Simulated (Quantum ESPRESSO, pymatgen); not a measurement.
**MnO2 (Pyrolusite): is the PBE cell converged?**

The experiment: a structure determination of MnO2 (Pyrolusite) (doi:10.1143/JPSJ.30.1311, 1971; from the Crystallography Open Database) gives coordinates of symmetry P4_2/mnm and, in the standard setting, a = 4.3960 Å, c = 2.8710 Å; the temperature isn't stated. Of 5 other database entries left by a screen for date, conditions and known doubts (one for each paper, copies merged, outliers from papers on other subjects dropped), 4 agree within 0.3 % on the edges; their volumes differ by -0.6 to +0.6 %. The database also has entries of this formula in Pnma, Cmmm and C2/m, which weren't examined. The runs start from another database entry of the same phase, one of these (a = 4.4041 Å, c = 2.8765 Å). The calculations give a static lattice, without the thermal and zero-point expansion that the measured cell holds, so a cell somewhat smaller than measured can be the better one. Measured, MnO2 (Pyrolusite) is antiferromagnetic below 92.7 K (arxiv:2401.02109), and the spin runs start from parallel moments. Before PBE is judged against this, how far do numerical settings move its result?

Main program and level: Quantum ESPRESSO 7.5; plane-wave DFT, scalar-relativistic, without spin-orbit coupling; levels PBE, program as each step says.

## 1. Starting point

Symmetry: P4_2/mnm, No. 136, tetragonal system. The conventional cell has a = 4.404 Å, b = 4.404 Å, c = 2.877 Å, α = 90.00°, β = 90.00°, γ = 90.00°. Mn has 6 O at 1.88 to 1.90 Å nearest. O has 3 Mn at 1.88 to 1.90 Å nearest. Farther neighbours and most contacts between anions are not listed.

## 2. PBE, the base run (Quantum ESPRESSO, GBRV 1.5 ultrasoft)

The work starts with PBE at the base settings of this series. The cutoff is 544 eV.

Input file pw.in:

```
&control
  calculation = 'vc-relax'
  pseudo_dir = './'
  outdir = './tmp'
  disk_io = 'none'
  tstress = .true.
  tprnfor = .true.
  forc_conv_thr = 3.89e-04
  etot_conv_thr = 1.0e-4
  nstep = 60
/
&system
  ibrav = 0
  nat = 6
  ntyp = 2
  ecutwfc = 40
  ecutrho = 240
  occupations = 'smearing'
  smearing = 'fd'
  degauss = 0.00367
  nspin = 2
  starting_magnetization(1) = 0.60
/
&electrons
  conv_thr = 3.0e-08
  mixing_beta = 0.4
  electron_maxstep = 120
/
&ions
/
&cell
  press_conv_thr = 0.15
/
ATOMIC_SPECIES
  Mn 54.938 mn_pbe_v1.5.uspp.F.UPF
  O 15.999 o_pbe_v1.2.uspp.F.UPF
CELL_PARAMETERS angstrom
  4.40410000 0.00000000 0.00000000
  0.00000000 4.40410000 0.00000000
  0.00000000 0.00000000 2.87650000
ATOMIC_POSITIONS crystal
  Mn 0.00000000 0.00000000 0.00000000
  Mn 0.50000000 0.50000000 0.50000000
  O 0.30460000 0.30460000 0.00000000
  O 0.19540000 0.80460000 0.50000000
  O 0.69540000 0.69540000 0.00000000
  O 0.80460000 0.19540000 0.50000000
K_POINTS automatic
  6 6 9 0 0 0
```

Started as:

```
$ OMP_NUM_THREADS=1 mpirun -n 4 pw.x -nk 4 -in pw.in > pw.x.log
```

What it wrote:

```text
Program PWSCF v.7.5 starts

     This program is part of the open-source Quantum ESPRESSO suite
     for quantum simulation of materials; please cite
         "P. Giannozzi et al., J. Phys.:Condens. Matter 21 395502 (2009);
         "P. Giannozzi et al., J. Phys.:Condens. Matter 29 465901 (2017);
         "P. Giannozzi et al., J. Chem. Phys. 152 154105 (2020);
          URL
     in publications or presentations arising from this work. More details at

     Parallel version (MPI & OpenMP), running on       4 processor cores
     Number of MPI processes:                 4
     Threads/MPI process:                     1

     MPI processes distributed on     1 nodes
     136146 MiB available memory on the printing compute node when the environment starts

     Current dimensions of program PWSCF are:
     Max number of different atomic species (ntypx) = 10
     Max number of k-points (npk) =  40000
     Max angular momentum in pseudopotentials (lmaxx) =  4
     Message from routine setup:
     using ibrav=0 with symmetry is DISCOURAGED, use correct ibrav instead

     K-points division:     npool     =       4
     Subspace diagonalization in iterative solution of the eigenvalue problem:
     a serial algorithm will be used

     G-vector sticks info
     --------------------
     sticks:   dense  smooth     PW     G-vecs:    dense   smooth      PW
     Sum        1321     877    277                23643    12841    2257

     Using Slab Decomposition

     bravais-lattice index     =            0
     lattice parameter (alat)  =       8.3225  a.u.
     unit-cell volume          =     376.5090 (a.u.)^3
     number of atoms/cell      =            6
     number of atomic types    =            2
     number of electrons       =        54.00
     number of Kohn-Sham states=           32
     kinetic-energy cutoff     =      40.0000  Ry
     charge density cutoff     =     240.0000  Ry
     scf convergence threshold =      3.0E-08
     mixing beta               =       0.4000
     number of iterations used =            8  plain     mixing
     energy convergence thresh.=      1.0E-04
     force convergence thresh. =      3.9E-04
     press convergence thresh. =      1.5E-01
     Exchange-correlation= SLA  PW   PBE  PBE
                           (   1   4   3   4   0   0   0)
     nstep                     =           60

     celldm(1)=   8.322543  celldm(2)=   0.000000  celldm(3)=   0.000000
     celldm(4)=   0.000000  celldm(5)=   0.000000  celldm(6)=   0.000000

     crystal axes: (cart. coord. in units of alat)
               a(1) = (   1.000000   0.000000   0.000000 )
               a(2) = (   0.000000   1.000000   0.000000 )
               a(3) = (   0.000000   0.000000   0.653141 )

     reciprocal axes: (cart. coord. in units 2 pi/alat)
               b(1) = (  1.000000  0.000000  0.000000 )
               b(2) = (  0.000000  1.000000  0.000000 )
               b(3) = (  0.000000  0.000000  1.531062 )

     PseudoPot. # 1 for Mn read from file:
     ./mn_pbe_v1.5.uspp.F.UPF
     Pseudo is Ultrasoft + core correction, Zval = 15.0
     Generated by new atomic code, or converted to UPF format
     Using radial grid of  859 points,  6 beta functions with:
                l(1) =   0
                l(2) =   0
                l(3) =   1
                l(4) =   1
                l(5) =   2
                l(6) =   2
     Q(r) pseudized with  8 coefficients,  rinner =    0.950   0.950   0.950
                                                       0.950   0.950

     PseudoPot. # 2 for O  read from file:
     ./o_pbe_v1.2.uspp.F.UPF
     Pseudo is Ultrasoft + core correction, Zval =  6.0
     Generated by new atomic code, or converted to UPF format
     Using radial grid of  737 points,  5 beta functions with:
                l(1) =   0
                l(2) =   0
                l(3) =   1
                l(4) =   1
[...]
Q(r) pseudized with  8 coefficients,  rinner =    0.900   0.900   0.900
                                                       0.900   0.900

     atomic species   valence    mass     pseudopotential
     Mn               15.00    54.93800     Mn( 1.00)
     O                 6.00    15.99900     O ( 1.00)

     Starting magnetic structure
     atomic species   magnetization
     Mn              0.600
     O               0.000

     16 Sym. Ops., with inversion, found ( 8 have fractional translation)

   Cartesian axes

     site n.     atom                  positions (alat units)
         1        Mn     tau(   1) = (   0.0000000   0.0000000   0.0000000  )
         2        Mn     tau(   2) = (   0.5000000   0.5000000   0.3265707  )
         3        O      tau(   3) = (   0.3046000   0.3046000   0.0000000  )
         4        O      tau(   4) = (   0.1954000   0.8046000   0.3265707  )
         5        O      tau(   5) = (   0.6954000   0.6954000   0.0000000  )
         6        O      tau(   6) = (   0.8046000   0.1954000   0.3265707  )

     number of k points=    50  Fermi-Dirac smearing, width (Ry)=  0.0037
     [... k-point list left out ...]

     Dense  grid:    23643 G-vectors     FFT dimensions: (  48,  48,  30)

     Smooth grid:    12841 G-vectors     FFT dimensions: (  36,  36,  24)

[...]
atomic species   valence    mass     pseudopotential
     Mn               15.00    54.93800     Mn( 1.00)
     O                 6.00    15.99900     O ( 1.00)

     Starting magnetic structure
     atomic species   magnetization
     Mn              0.208
     O               0.016

     16 Sym. Ops., with inversion, found ( 8 have fractional translation)

   Cartesian axes

     site n.     atom                  positions (alat units)
         1        Mn     tau(   1) = (   0.0000000   0.0000000  -0.0000000  )
         2        Mn     tau(   2) = (   0.5058235   0.5058235   0.3270524  )
         3        O      tau(   3) = (   0.3090144   0.3090144   0.0000000  )
         4        O      tau(   4) = (   0.1968091   0.8148379   0.3270524  )
         5        O      tau(   5) = (   0.7026325   0.7026325  -0.0000000  )
         6        O      tau(   6) = (   0.8148379   0.1968091   0.3270524  )

     number of k points=    50  Fermi-Dirac smearing, width (Ry)=  0.0037
     [... k-point list left out ...]

     Dense  grid:    24267 G-vectors     FFT dimensions: (  48,  48,  30)

     Smooth grid:    13161 G-vectors     FFT dimensions: (  36,  36,  24)

     Estimated max dynamical RAM per process >      73.04 MB

     Estimated total dynamical RAM >     256.62 MB

     Check: negative core charge=   -0.000029
     Generating pointlists ...

     Initial potential from superposition of free atoms

     starting charge      52.9998, renormalised to      54.0000
     Starting wfcs are   42 randomized atomic wfcs

[...]
per-process dynamical memory:    51.5 Mb

     Self-consistent Calculation

[...]
total energy              =    -551.75812522 Ry
[...]
iteration # 13     ecut=    40.00 Ry     beta= 0.40
     Davidson diagonalization with overlap
     ethr =  3.34E-10,  avg # of iterations =  3.4

[...]
total cpu time spent up to now is      198.3 secs

     total energy              =    -551.75812528 Ry
     estimated scf accuracy    <       0.00000011 Ry

     total magnetization       =     6.00 Bohr mag/cell
     absolute magnetization    =     6.23 Bohr mag/cell

     iteration # 14     ecut=    40.00 Ry     beta= 0.40
     Davidson diagonalization with overlap
     ethr =  2.00E-10,  avg # of iterations =  1.7

[...]
total cpu time spent up to now is      200.4 secs

     total energy              =    -551.75812527 Ry
     estimated scf accuracy    <       0.00000004 Ry

     total magnetization       =     6.00 Bohr mag/cell
     absolute magnetization    =     6.23 Bohr mag/cell

     iteration # 15     ecut=    40.00 Ry     beta= 0.40
     Davidson diagonalization with overlap
     ethr =  7.71E-11,  avg # of iterations =  3.9

     negative rho (up, down):  0.000E+00 3.488E-07

     total cpu time spent up to now is      202.9 secs

     total energy              =    -551.75812529 Ry
     estimated scf accuracy    <       0.00000002 Ry

     total magnetization       =     6.00 Bohr mag/cell
     absolute magnetization    =     6.23 Bohr mag/cell

     iteration # 16     ecut=    40.00 Ry     beta= 0.40
     Davidson diagonalization with overlap
     ethr =  3.58E-11,  avg # of iterations =  1.5

     negative rho (up, down):  0.000E+00 3.399E-07

     total cpu time spent up to now is      205.0 secs

     total energy              =    -551.75812529 Ry
     estimated scf accuracy    <          1.2E-09 Ry

     total magnetization       =     6.00 Bohr mag/cell
     absolute magnetization    =     6.23 Bohr mag/cell

     iteration # 17     ecut=    40.00 Ry     beta= 0.40
     Davidson diagonalization with overlap
     ethr =  2.26E-12,  avg # of iterations =  4.2

     negative rho (up, down):  0.000E+00 3.305E-07

     Magnetic moment per site  (integrated on atomic sphere of radius R)
[...]
atom   2 (R=0.176)  charge= 11.6529  magn=  2.4201
     atom   3 (R=0.176)  charge=  5.2142  magn=  0.0842
     atom   4 (R=0.176)  charge=  5.2142  magn=  0.0842
     atom   5 (R=0.176)  charge=  5.2142  magn=  0.0842
     atom   6 (R=0.176)  charge=  5.2142  magn=  0.0842

     total cpu time spent up to now is      207.5 secs

     End of self-consistent calculation
     [... eigenvalues left out ...]
     the Fermi energy is    10.3576 ev

!    total energy              =    -551.75812529 Ry
     estimated scf accuracy    <          9.2E-11 Ry
     smearing contrib. (-TS)   =      -0.00041036 Ry
     internal energy E=F+TS    =    -551.75771493 Ry

     The total energy is F=E-TS. E is the sum of the following terms:
     one-electron contribution =    -268.90600345 Ry
     hartree contribution      =     161.20906106 Ry
     xc contribution           =     -82.10514595 Ry
     ewald contribution        =    -361.95562659 Ry

     total magnetization       =     6.00 Bohr mag/cell
     absolute magnetization    =     6.23 Bohr mag/cell

     convergence has been achieved in  17 iterations

     negative rho (up, down):  0.000E+00 3.305E-07

     Forces acting on atoms (cartesian axes, Ry/au):

[...]
atom    2 type  1   force =     0.00000000    0.00000000    0.00000000
     atom    3 type  2   force =    -0.00002037   -0.00002037   -0.00000000
     atom    4 type  2   force =     0.00002037   -0.00002037    0.00000000
     atom    5 type  2   force =     0.00002037    0.00002037   -0.00000000
     atom    6 type  2   force =    -0.00002037    0.00002037    0.00000000

     Total force =     0.000058     Total SCF correction =     0.000001

     Computing stress (Cartesian axis) and pressure

     negative rho (up, down):  0.000E+00 3.305E-07
          total   stress  (Ry/bohr**3)                   (kbar)     P=        0.24
   0.00000214   0.00000000   0.00000000            0.31        0.00        0.00
   0.00000000   0.00000214   0.00000000            0.00        0.31        0.00
   0.00000000   0.00000000   0.00000071            0.00        0.00        0.11

     Message from routine punch:
     Nothing written, as per user request (disk_io='none')

     [... timings left out ...]
=------------------------------------------------------------------------------=
   JOB DONE.
=------------------------------------------------------------------------------=
```

Elapsed: 3.5 min, on 4 MPI ranks of Arm Neoverse V1, shared host; peak memory 0.41 GiB.

Step by step:

| step | energy less that of the first step (eV) | largest force (eV/Å) | volume (Å³) |
| --- | --- | --- | --- |
| 1 | 0.0000 | 0.0667 | 55.79 |
| 2 | -0.0225 | 0.1304 | 57.36 |
| 3 | -0.0255 | 0.0473 | 57.16 |
| 4 | -0.0260 | 0.0033 | 57.16 |
| 5 | -0.0260 | 0.0038 | 57.18 |
| 6 | -0.0260 | 0.0020 | 57.19 |
| 7 | -0.0260 | 0.0005 | 57.18 |
| 8 | -0.0266 | 0.0007 | 57.18 |

| conventional cell, symmetrised | before | after | change |
| --- | --- | --- | --- |
| a (Å) | 4.404 | 4.455 | +1.2 % |
| b (Å) | 4.404 | 4.455 | +1.2 % |
| c (Å) | 2.877 | 2.881 | +0.1 % |
| volume (Å³/atom) | 9.30 | 9.53 | +2.5 % |

Final coordinates:

```
CELL_PARAMETERS angstrom
4.45539 0.00000 0.00000
0.00000 4.45539 0.00000
0.00000 0.00000 2.88074
ATOMIC_POSITIONS crystal
Mn 0.00000 0.00000 0.00000
Mn 0.50000 0.50000 0.50000
O 0.30546 0.30546 0.00000
O 0.19454 0.80546 0.50000
O 0.69454 0.69454 0.00000
O 0.80546 0.19454 0.50000
```

Quantum ESPRESSO ends a cell relaxation with one calculation on a basis chosen anew, whose energy isn't comparable with those of the walk. The program keeps the symmetry of the start, so no distortion to lower symmetry was tested.

Conventional cell: a = 4.4554 Å (+1.35 %), c = 2.8807 Å (+0.34 %); volume 9.531 Å³ an atom; total moment 6.00 μB a primitive cell.

PBE: volume error +3.1 %. Part of it may come from the ferromagnetic order that the start imposes.

## 3. PBE, k-mesh 3×3×4

This run takes the base input with another k-mesh, to see whether the cell has converged in Brillouin-zone sampling.

pw.in: that of step 2 with these lines changed.

```diff
@@ -48,2 +48,2 @@
 K_POINTS automatic
-  6 6 9 0 0 0
+  3 3 4 0 0 0
```

What it wrote:

```text
[banner, memory and clock lines left out]
Program PWSCF v.7.5 starts

          URL

     Message from routine setup:
     using ibrav=0 with symmetry is DISCOURAGED, use correct ibrav instead

     G-vector sticks info

     bravais-lattice index     =            0
     lattice parameter (alat)  =       8.3225  a.u.
     unit-cell volume          =     376.5090 (a.u.)^3
     number of atoms/cell      =            6
[...]
Computing stress (Cartesian axis) and pressure

     negative rho (up, down):  0.000E+00 4.360E-06
          total   stress  (Ry/bohr**3)                   (kbar)     P=        0.27
[...]
0.00000000   0.00000233   0.00000000            0.00        0.34        0.00
   0.00000000   0.00000000   0.00000083            0.00        0.00        0.12

     Message from routine punch:
     Nothing written, as per user request (disk_io='none')

     [... timings left out ...]
[key lines of the parts left out:]
!    total energy              =    -551.75753308 Ry
total magnetization       =     6.00 Bohr mag/cell
the Fermi energy is    10.3509 ev
convergence has been achieved in  16 iterations
```

Elapsed: 51 s, on 4 MPI ranks; peak memory 0.36 GiB.

Conventional cell: a = 4.4547 Å (+1.34 %), c = 2.8821 Å (+0.39 %); volume 9.532 Å³ an atom; total moment 6.00 μB a primitive cell.

PBE, k-mesh 3×3×4: volume error +3.1 %, against +3.1 % for PBE; the edges move by 0.05 % at most.

## 4. PBE, cutoff 735 eV

This run takes the base input with another plane-wave cutoff, for wavefunctions and density alike. Stress converges more slowly with the basis than energy does, so cells feel a low cutoff first.

pw.in: that of step 3 with these lines changed.

```diff
@@ -15,4 +15,4 @@
   ntyp = 2
-  ecutwfc = 40
-  ecutrho = 240
+  ecutwfc = 54
+  ecutrho = 324
   occupations = 'smearing'
@@ -48,2 +48,2 @@
 K_POINTS automatic
-  3 3 4 0 0 0
+  6 6 9 0 0 0
```

What it wrote:

```text
[banner, memory and clock lines left out]
Program PWSCF v.7.5 starts

          URL

     Message from routine setup:
     using ibrav=0 with symmetry is DISCOURAGED, use correct ibrav instead

     G-vector sticks info

     bravais-lattice index     =            0
     lattice parameter (alat)  =       8.3225  a.u.
     unit-cell volume          =     376.5090 (a.u.)^3
     number of atoms/cell      =            6
[...]
Computing stress (Cartesian axis) and pressure

          total   stress  (Ry/bohr**3)                   (kbar)     P=        0.65
[...]
0.00000000   0.00000584   0.00000000            0.00        0.86        0.00
   0.00000000   0.00000000   0.00000153            0.00        0.00        0.23

     Message from routine punch:
     Nothing written, as per user request (disk_io='none')

     [... timings left out ...]
[key lines of the parts left out:]
!    total energy              =    -551.76244462 Ry
total magnetization       =     6.00 Bohr mag/cell
the Fermi energy is    10.3761 ev
convergence has been achieved in  17 iterations
```

The job ended after 5 min (4 MPI ranks; peak memory 0.53 GiB; 20 min of CPU time).

Conventional cell: a = 4.4537 Å (+1.31 %), c = 2.8799 Å (+0.31 %); volume 9.521 Å³ an atom; total moment 6.00 μB a primitive cell.

PBE, cutoff 735 eV: volume error +3.0 %, against +3.1 % for PBE; the edges move by 0.04 % at most.

## 5. PBE, k-mesh 4×4×7

This run takes the base input with another k-mesh, to see whether the cell has converged in Brillouin-zone sampling.

pw.in: that of step 4 with these lines changed.

```diff
@@ -15,4 +15,4 @@
   ntyp = 2
-  ecutwfc = 54
-  ecutrho = 324
+  ecutwfc = 40
+  ecutrho = 240
   occupations = 'smearing'
@@ -48,2 +48,2 @@
 K_POINTS automatic
-  6 6 9 0 0 0
+  4 4 7 0 0 0
```

What it wrote:

```text
[banner, memory and clock lines left out]
Program PWSCF v.7.5 starts

          URL

     Message from routine setup:
     using ibrav=0 with symmetry is DISCOURAGED, use correct ibrav instead

     G-vector sticks info

     bravais-lattice index     =            0
     lattice parameter (alat)  =       8.3225  a.u.
     unit-cell volume          =     376.5090 (a.u.)^3
     number of atoms/cell      =            6
[...]
Computing stress (Cartesian axis) and pressure

     negative rho (up, down):  0.000E+00 1.429E-06
          total   stress  (Ry/bohr**3)                   (kbar)     P=        0.28
[...]
0.00000000   0.00000235   0.00000000            0.00        0.35        0.00
   0.00000000   0.00000000   0.00000109            0.00        0.00        0.16

     Message from routine punch:
     Nothing written, as per user request (disk_io='none')

     [... timings left out ...]
[key lines of the parts left out:]
!    total energy              =    -551.75817099 Ry
total magnetization       =     6.00 Bohr mag/cell
the Fermi energy is    10.3417 ev
convergence has been achieved in  18 iterations
```

The job ended after 1.8 min (4 MPI ranks; peak memory 0.38 GiB).

Conventional cell: a = 4.4560 Å (+1.36 %), c = 2.8804 Å (+0.33 %); volume 9.532 Å³ an atom; total moment 6.00 μB a primitive cell.

PBE, k-mesh 4×4×7: volume error +3.1 %, against +3.1 % for PBE; the edges move by 0.01 % at most.

[end of part 1 of 2]

[Logs are printed without paths, hosts, clocks, repeated set-up lines and the standing remarks that a program may print on its own settings, such as how far it seeks lower states.]

[Hosts, paths, dates, database ids (printed as entryN), source tags and the programs' standing remarks are cut or masked in the printed files.]

[Quantum ESPRESSO's closing line is left out.]
